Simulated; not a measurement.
**SnBr2 (model structure) sheet: optical absorption**

A sheet has no bulk dielectric constant, so the results for SnBr2 (model structure) are given per area. The cell was made here by substitution or stacking, whether or not such a phase is known.

Program: an electronic-structure code. Level of theory: DFT, PBE, plane-wave PAW, default files, scalar-relativistic, independent-particle optical response without local fields. Results are calculated unless marked as measured.

Report form: the programs' logs are mostly left out.

## Step 1: Set-up

The cell holds 3 atoms: 1 Sn and 2 Br. Its edges and angles: a = 3.458 Å, b = 3.458 Å, c = 29.985 Å, α = 90.0°, β = 90.0°, γ = 120.0°. All Ti replaced by Sn in a single layer of TiBr2. Vacuum lies along c. The height across the vacuum is the one that the program set for its solve, not the one typed.

## Step 2: Relaxation

The structure was built or cut out here, so it is relaxed before any spectrum is computed.

This step: DFT, PBE, plane-wave PAW, default files, scalar-relativistic, relaxation.

Input file input.yaml:

```yaml
crystal:
  lattice:
    - [3.45752975, 0.0, 0.0]
    - [-1.72876488, 2.9943086, 0.0]
    - [0.0, 0.0, 19.246]
  atoms:
    - { symbol: Sn, position: [0.33333333, 0.66666667, 0.5] }
    - { symbol: Br, position: [0.0, 0.0, 0.58034465] }
    - { symbol: Br, position: [0.66666667, 0.33333333, 0.41965535] }
  periodic: [true, true, false]
kpoints:
  mp_grid: { grid: [9, 9, 1] }
scf:
  occupations: { method: fermi_dirac, width: 0.05 }
hamiltonian:
  xc: pbe
  pseudopotentials: { kind: paw }
output:
  forces: true
  stress: true
relax:
  f_tol: 0.02
  max_steps: 50
  cell: {}
```

Run with:

```sh
$ dft run input.yaml --threads 4 --pin off --max-ram 8192MiB --backend cpu --events-out ev --progress --plain --runs-dir out
```

The job ended after 12 s (4 threads of Intel Xeon 6975P-C (Granite Rapids), shared host; peak memory 0.76 GiB; 38 s of CPU time).

With the open boundary the program solves in a cell lengthened to 30.0 Å along the normal; volumes below are of that cell.

Relaxation path:

| step | energy less that of the first step (eV) | largest force component (eV/Å) | volume (Å³) |
| --- | --- | --- | --- |
| 1 | 0.0000 | 6.1747 | 310.43 |
| 2 | -2.3970 | 3.4250 | 320.46 |
| 3 | -3.9442 | 0.9821 | 351.52 |
| 4 | -4.3915 | 0.3125 | 384.52 |
| 5 | -4.6112 | 0.0173 | 418.94 |
| 6 | -4.6923 | 0.0782 | 454.86 |
| 7 | -4.6943 | 0.0472 | 459.94 |
| 8 | -4.6949 | 0.0006 | 459.80 |
| 9* | -4.7642 | 0.0015 | 459.80 |
| 10 | -4.7912 | 0.0076 | 477.66 |
| 11 | -4.8026 | 0.0134 | 497.11 |
| 12* | -4.8033 | 0.0136 | 497.11 |

Relaxation steps marked * repeat the geometry before them on a plane-wave basis chosen anew for their cell, so energy and pressure can jump there.

The run keeps the 12 symmetry operations that it works with, so distortions that break them were not tested.

| cell as run | before | after | change |
| --- | --- | --- | --- |
| a (Å) | 3.458 | 4.375 | +26.5 % |
| b (Å) | 3.458 | 4.375 | +26.5 % |

The atoms that moved most (Å, along periodic axes as changes of fractional coordinates times the final cell, across vacuum about the mean position):

| atom | dx | dy | dz | length |
| --- | --- | --- | --- | --- |
| Br2 | 0.000 | 0.000 | 0.128 | 0.128 |
| Br3 | 0.000 | 0.000 | -0.128 | 0.128 |

Final coordinates:

```cif
data_structure
_symmetry_space_group_name_H-M 'P 1'
_symmetry_Int_Tables_number 1
_cell_length_a 4.3753
_cell_length_b 4.3753
_cell_length_c 29.9853
_cell_angle_alpha 90.000
_cell_angle_beta 90.000
_cell_angle_gamma 120.000
_cell_volume 497.11
loop_
_atom_site_label
_atom_site_type_symbol
_atom_site_fract_x
_atom_site_fract_y
_atom_site_fract_z
_atom_site_occupancy
Sn1 Sn 0.33333 0.66667 0.32092 1
Br2 Br 0.00000 0.00000 0.37675 1
Br3 Br 0.66667 0.33333 0.26510 1
```

The relaxation ends with a largest force component of 0.014 eV/Å.

## Step 3: Ground state and bands

First the ground state: is it a metal or has it a gap?

This step: DFT, PBE, plane-wave PAW, default files, scalar-relativistic, ground state.

The cell differs from the one that the last finished run ended in (c 29.985 → 18.350 Å).

Input file input.yaml:

```yaml
crystal:
  lattice:
    - [4.3752771818, 3.7e-09, 0.0]
    - [-2.187638594, 3.7891011862, 0.0]
    - [0.0, 0.0, 18.35]
  atoms:
    - { symbol: Sn, position: [0.3333333333, 0.6666666667, 0.5] }
    - { symbol: Br, position: [0.0, 0.0, 0.591221346] }
    - { symbol: Br, position: [0.6666666667, 0.3333333333, 0.408778654] }
kpoints:
  mp_grid: { grid: [7, 7, 1] }
  band_path:
    path:
      - [0.0, 0.0, 0.0]
      - [0.5, 0.0, 0.0]
      - [0.33333333, 0.33333333, 0.0]
      - [0.0, 0.0, 0.0]
    npoints: 20
scf:
  occupations: { method: fermi_dirac, width: 0.05 }
  n_extra_bands: 7
hamiltonian:
  xc: pbe
  pseudopotentials: { kind: paw }
output:
  forces: true
  stress: true
  populations: true
  write_bands: true
  write_density: true
  write_potential: true
  elf: true
  volumetric_format: npy
```

Elapsed: 2.2 s, on 4 threads; peak memory 0.59 GiB; 7.5 s of CPU time.

Numbers from this step:

| Property | Result |
| --- | --- |
| free energy | -11592.9144 eV |
| Fermi energy | -2.035 eV |
| gap by band count | 2.224 eV |
| electrons | 28 |
| symmetry operations | 12 |
| gap on the k-mesh | 2.224 eV |
| gap on the path | 2.204 eV |
| least direct gap on the path | 2.711 eV |

There is a gap, 2.20 eV on the path, so no carriers' term is needed. The cell is left with forces up to 0.01 eV/Å after its relaxation.

Electronic bands along the path, in eV, zero at the Fermi level; v1 is the highest filled band, c1 the lowest empty one:

| point | v4 | v3 | v2 | v1 | c1 | c2 | c3 | c4 |
| --- | --- | --- | --- | --- | --- | --- | --- | --- |
| Γ | -2.65 | -2.57 | -2.57 | -1.66 | 1.05 | 2.52 | 2.52 | 4.78 |
| halfway | -3.15 | -2.60 | -2.51 | -1.28 | 1.80 | 2.73 | 2.91 | 5.37 |
| M | -3.36 | -2.59 | -2.58 | -1.57 | 1.95 | 3.15 | 3.38 | 5.15 |
| halfway | -3.50 | -2.69 | -2.58 | -1.31 | 2.39 | 2.98 | 3.36 | 5.60 |
| K | -3.78 | -2.65 | -2.65 | -1.15 | 2.84 | 2.84 | 3.36 | 6.53 |
| halfway | -3.00 | -2.74 | -2.52 | -1.21 | 2.25 | 2.42 | 3.06 | 5.64 |
| Γ | -2.65 | -2.57 | -2.57 | -1.66 | 1.05 | 2.52 | 2.52 | 4.78 |

ELF in the ca plane at fractional y = 0.000, with atoms of Br within 0.2 Å of it. It is the smooth field of the valence electrons, not physical close to the nuclei.

Ten even steps from '0' (0.00) to '9' (0.88), each cell a mean:
```
00000000000000000000004893179852000000000000
00000000000000000110002699999741000000000000
00000000000000023432111257887420000000000000
00000000000000246764222222332100000000000000
00000000000001357875323310000000000000000000
00000000000001257775323211110000000000000000
00000000000000135653212235664210000000000000
00000000000000012221001479998631000000000000
00000000000000000000003797699741000000000000
00000000000000000000004881059852000000000000
```
Atoms in or near the plane, at fractional coordinates: Br at (0.59, 0.00).

Electrostatic potential energy in the ca plane at fractional y = 0.000, with atoms of Br within 0.2 Å of it. With pseudopotentials it is smooth inside the atoms' cores, unlike the true potential.

Ten even steps from '0' (-17 eV) to '9' (3 eV), each cell a mean:
```
99999999999999999999998600004899999999999999
99999999999999999999888741027999999999999999
99999999999999999998887877789999999999999999
99999999999999999888766788999999999999999999
99999999999999999877765678999999999999999999
99999999999999999887766678999999999999999999
99999999999999999988877788899999999999999999
99999999999999999999888874468999999999999999
99999999999999999999988720005999999999999999
99999999999999999999998600003899999999999999
```
Atoms in or near the plane, at fractional coordinates: Br at (0.59, 0.00).

## Step 4: Spectrum

The spectrum is a sum over vertical transitions between filled and empty bands at the fixed density, so many empty bands are needed.

This step: DFT, PBE, plane-wave PAW, default files, scalar-relativistic, independent-particle optical response without local fields.

input.yaml, the sections that differ from step 3:

```yaml
kpoints:
  mp_grid: { grid: [7, 7, 1] }
scf:
  occupations: { method: fixed }
output:
  optics:
    e_range: [0, 15]
    de: 0.05
    sigma: 0.1
    nscf_kmesh: { grid: [12, 12, 1] }
    bands: { spectra_wanted_up_to: 15 }
# crystal, hamiltonian: as in step 3
```

It took 12 s on 4 threads; peak memory 1.3 GiB; 44 s of CPU time.

Read-outs, printed or worked out from the files:

| Item | Value |
| --- | --- |
| static polarisability along x | 2.606 Å |
| onset (0.5 % absorbance, or the direct gap if higher) | 2.909 eV |
| strongest absorbance peak | 4.498 eV |
| peak absorbance | 21.41 % |
| least direct gap on the mesh | 2.711 eV |
| bands summed | 69 |
| spectra valid up to | 20.46 eV |
| program's estimate of the k-sum error in Im epsilon | 0.11 % |
| electrons in the f-sum | 18.93 |

Absorbance of the free sheet, E ∥ x or y against photon energy; read off at these points:

| photon energy (eV) | absorbance of the free sheet, E ∥ x or y (%) |
| --- | --- |
| 2.500 | 0 |
| 2.750 | 0.0294 |
| 3.000 | 1.35 |
| 3.250 | 2.61 |
| 3.500 | 4.17 |
| 3.750 | 11.2 |
| 4.000 | 15.2 |
| 4.250 | 16.9 |
| 4.500 | 21.4 |
| 4.750 | 11.8 |
| 5.000 | 10.4 |
| 5.250 | 9.57 |
| 5.500 | 12.1 |
| 5.600 | 12.6 |
| 5.750 | 10.9 |
| 6.000 | 8.72 |
| 6.250 | 1.81 |
| 6.500 | 1.58 |
| 6.750 | 3.48 |
| 6.850 | 4.66 |
| 7.000 | 4.11 |
| 7.250 | 4.16 |
| 7.500 | 2.35 |
| 7.750 | 2.56 |
| 8.000 | 3.83 |
| 8.250 | 3.26 |
| 8.500 | 6.33 |
| 8.700 | 12.3 |
| 8.750 | 11.9 |
| 9.000 | 11.4 |
| 9.250 | 9.77 |
| 9.500 | 10.3 |
| 9.750 | 8.63 |
| 10.000 | 7.45 |
| 10.250 | 6.84 |
| 10.500 | 6.27 |
| 10.750 | 5.33 |
| 11.000 | 5.22 |
| 11.250 | 4.88 |
| 11.500 | 5.80 |
| 11.750 | 5.25 |
| 12.000 | 5.66 |
| 12.250 | 6.33 |
| 12.500 | 4.58 |
| 12.750 | 3.68 |
| 13.000 | 4.86 |
| 13.250 | 4.55 |
| 13.450 | 5.37 |
| 13.500 | 5.27 |
| 13.750 | 3.83 |
| 14.000 | 4.09 |
| 14.250 | 4.08 |
| 14.500 | 3.20 |
| 14.750 | 2.97 |
| 15.000 | 3.83 |

Im polarisability per area, E ∥ x or y against photon energy; read off at these points:

| photon energy (eV) | Im polarisability per area, E ∥ x or y (Å) |
| --- | --- |
| 2.50 | 0 |
| 3.00 | 0.716 |
| 3.50 | 1.97 |
| 4.00 | 7.12 |
| 4.10 | 8.77 |
| 4.50 | 9.69 |
| 5.00 | 3.67 |
| 5.50 | 3.96 |
| 5.60 | 4.07 |
| 6.00 | 2.52 |
| 6.50 | 0.387 |
| 7.00 | 0.961 |
| 7.50 | 0.504 |
| 8.00 | 0.782 |
| 8.50 | 1.25 |
| 8.70 | 2.55 |
| 9.00 | 2.26 |
| 9.50 | 1.91 |
| 10.00 | 1.27 |
| 10.50 | 1.00 |
| 11.00 | 0.788 |
| 11.50 | 0.842 |
| 12.00 | 0.786 |
| 12.50 | 0.604 |
| 13.00 | 0.618 |
| 13.50 | 0.649 |
| 14.00 | 0.479 |
| 14.50 | 0.358 |
| 15.00 | 0.417 |

The Re polarisability per area, E ∥ x or y by photon energy:

| photon energy (eV) | Re polarisability per area, E ∥ x or y (Å) |
| --- | --- |
| 0.0 | 2.61 |
| 0.5 | 2.63 |
| 1.0 | 2.73 |
| 1.5 | 2.90 |
| 2.0 | 3.21 |
| 2.5 | 3.79 |
| 3.0 | 5.35 |
| 3.5 | 7.28 |
| 4.0 | 6.59 |
| 4.5 | -0.325 |
| 5.0 | -1.41 |
| 5.5 | -0.943 |
| 6.0 | -3.40 |
| 6.5 | -1.08 |
| 7.0 | -0.604 |
| 7.5 | -0.364 |
| 8.0 | 0.216 |
| 8.5 | 1.14 |
| 9.0 | -0.155 |
| 9.5 | -0.558 |
| 10.0 | -0.722 |
| 10.5 | -0.774 |
| 11.0 | -0.673 |
| 11.5 | -0.600 |
| 12.0 | -0.513 |
| 12.5 | -0.766 |
| 13.0 | -0.482 |
| 13.5 | -0.582 |
| 14.0 | -0.495 |
| 14.5 | -0.546 |
| 15.0 | -0.377 |

## Step 5: Static response with local fields

A static field by perturbation theory: the induced potential is included, and the Born charges come with it.

This step: DFT, PBE, plane-wave PAW, default files, scalar-relativistic, static field response by perturbation theory with local fields.

input.yaml, the sections that differ from step 4:

```yaml
crystal:
  lattice:
    - [4.3752771818, 3.7e-09, 0.0]
    - [-2.187638594, 3.7891011862, 0.0]
    - [0.0, 0.0, 18.35]
  atoms:
    - { symbol: Sn, position: [0.3333333333, 0.6666666667, 0.5] }
    - { symbol: Br, position: [0.0, 0.0, 0.591221346] }
    - { symbol: Br, position: [0.6666666667, 0.3333333333, 0.408778654] }
  periodic: [true, true, false]
dielectric: {}
# kpoints, scf, hamiltonian: as in step 4
# output: removed
```

Run time: 23 s. Hardware: 4 threads; peak memory 1.3 GiB; 80 s of CPU time.

This step gave:

* static polarisability along x: 2.304 Å

Polarisability per area with local fields (Å):

```
2.30 0.00 0.00
0.00 2.30 0.00
0.00 0.00 0.38
```

Diagonal elements. Born, by row:

| atom | Z*xx (e) | Z*yy (e) | Z*zz (e) |
| --- | --- | --- | --- |
| Sn1 | 4.184 | 4.184 | 0.443 |
| Br2 | -2.092 | -2.092 | -0.222 |
| Br3 | -2.092 | -2.092 | -0.222 |

The principal values of the polarisability per area with local fields are 0.38, 2.30 and 2.30 Å.

## Step 6: Outcome

```yaml
gap_on_the_path: 2.20 eV
least_direct_gap_on_the_path: 2.71 eV
static_polarisability_along_x: 2.61 Å
onset_0p5_absorbance_or_the_direct_gap_if_higher: 2.91 eV
strongest_absorbance_peak: 4.50 eV
peak_absorbance: 21.4 %
static_polarisability_along_x_static_response_with_local_fields: 2.30 Å
```

What this shows: At this level (PBE, independent particles) the SnBr2 sheet has a static in-plane polarisability of 2.61 Å (2.30 Å with local fields) and absorbs 0.0 % of green light at normal incidence. The gap is indirect (2.20 eV), so absorption without phonons can begin only at the direct gap of 2.71 eV. In the base run the highest peak of the absorbance is 21.4 % of normally incident light, at 4.50 eV (E ∥ x, up to 15 eV). With local fields and the functional's kernel the static response is 2.30 against 2.61 for independent particles (-12 %). In the base spectrum excitons and phonon-assisted transitions are missing, and so are local fields; PBE gaps are as a rule too small, which pulls the onset down and the polarisability up. In the base run ε includes the program's bounded estimate of what the bands above those summed add. Spin-orbit coupling is left out although heavy atoms are present. In the base run the cell is 18.4 Å high, and the in-plane polarisability is (ε − 1) times that height over 4π; a run in another cell uses its own height.

[Logs are printed without paths, hosts, clocks, repeated set-up lines and the standing remarks that a program may print on its own settings, such as how far it seeks lower states.]

[Hosts, paths, dates, database ids (printed as entryN), source tags and the programs' standing remarks are cut or masked in the printed files.]
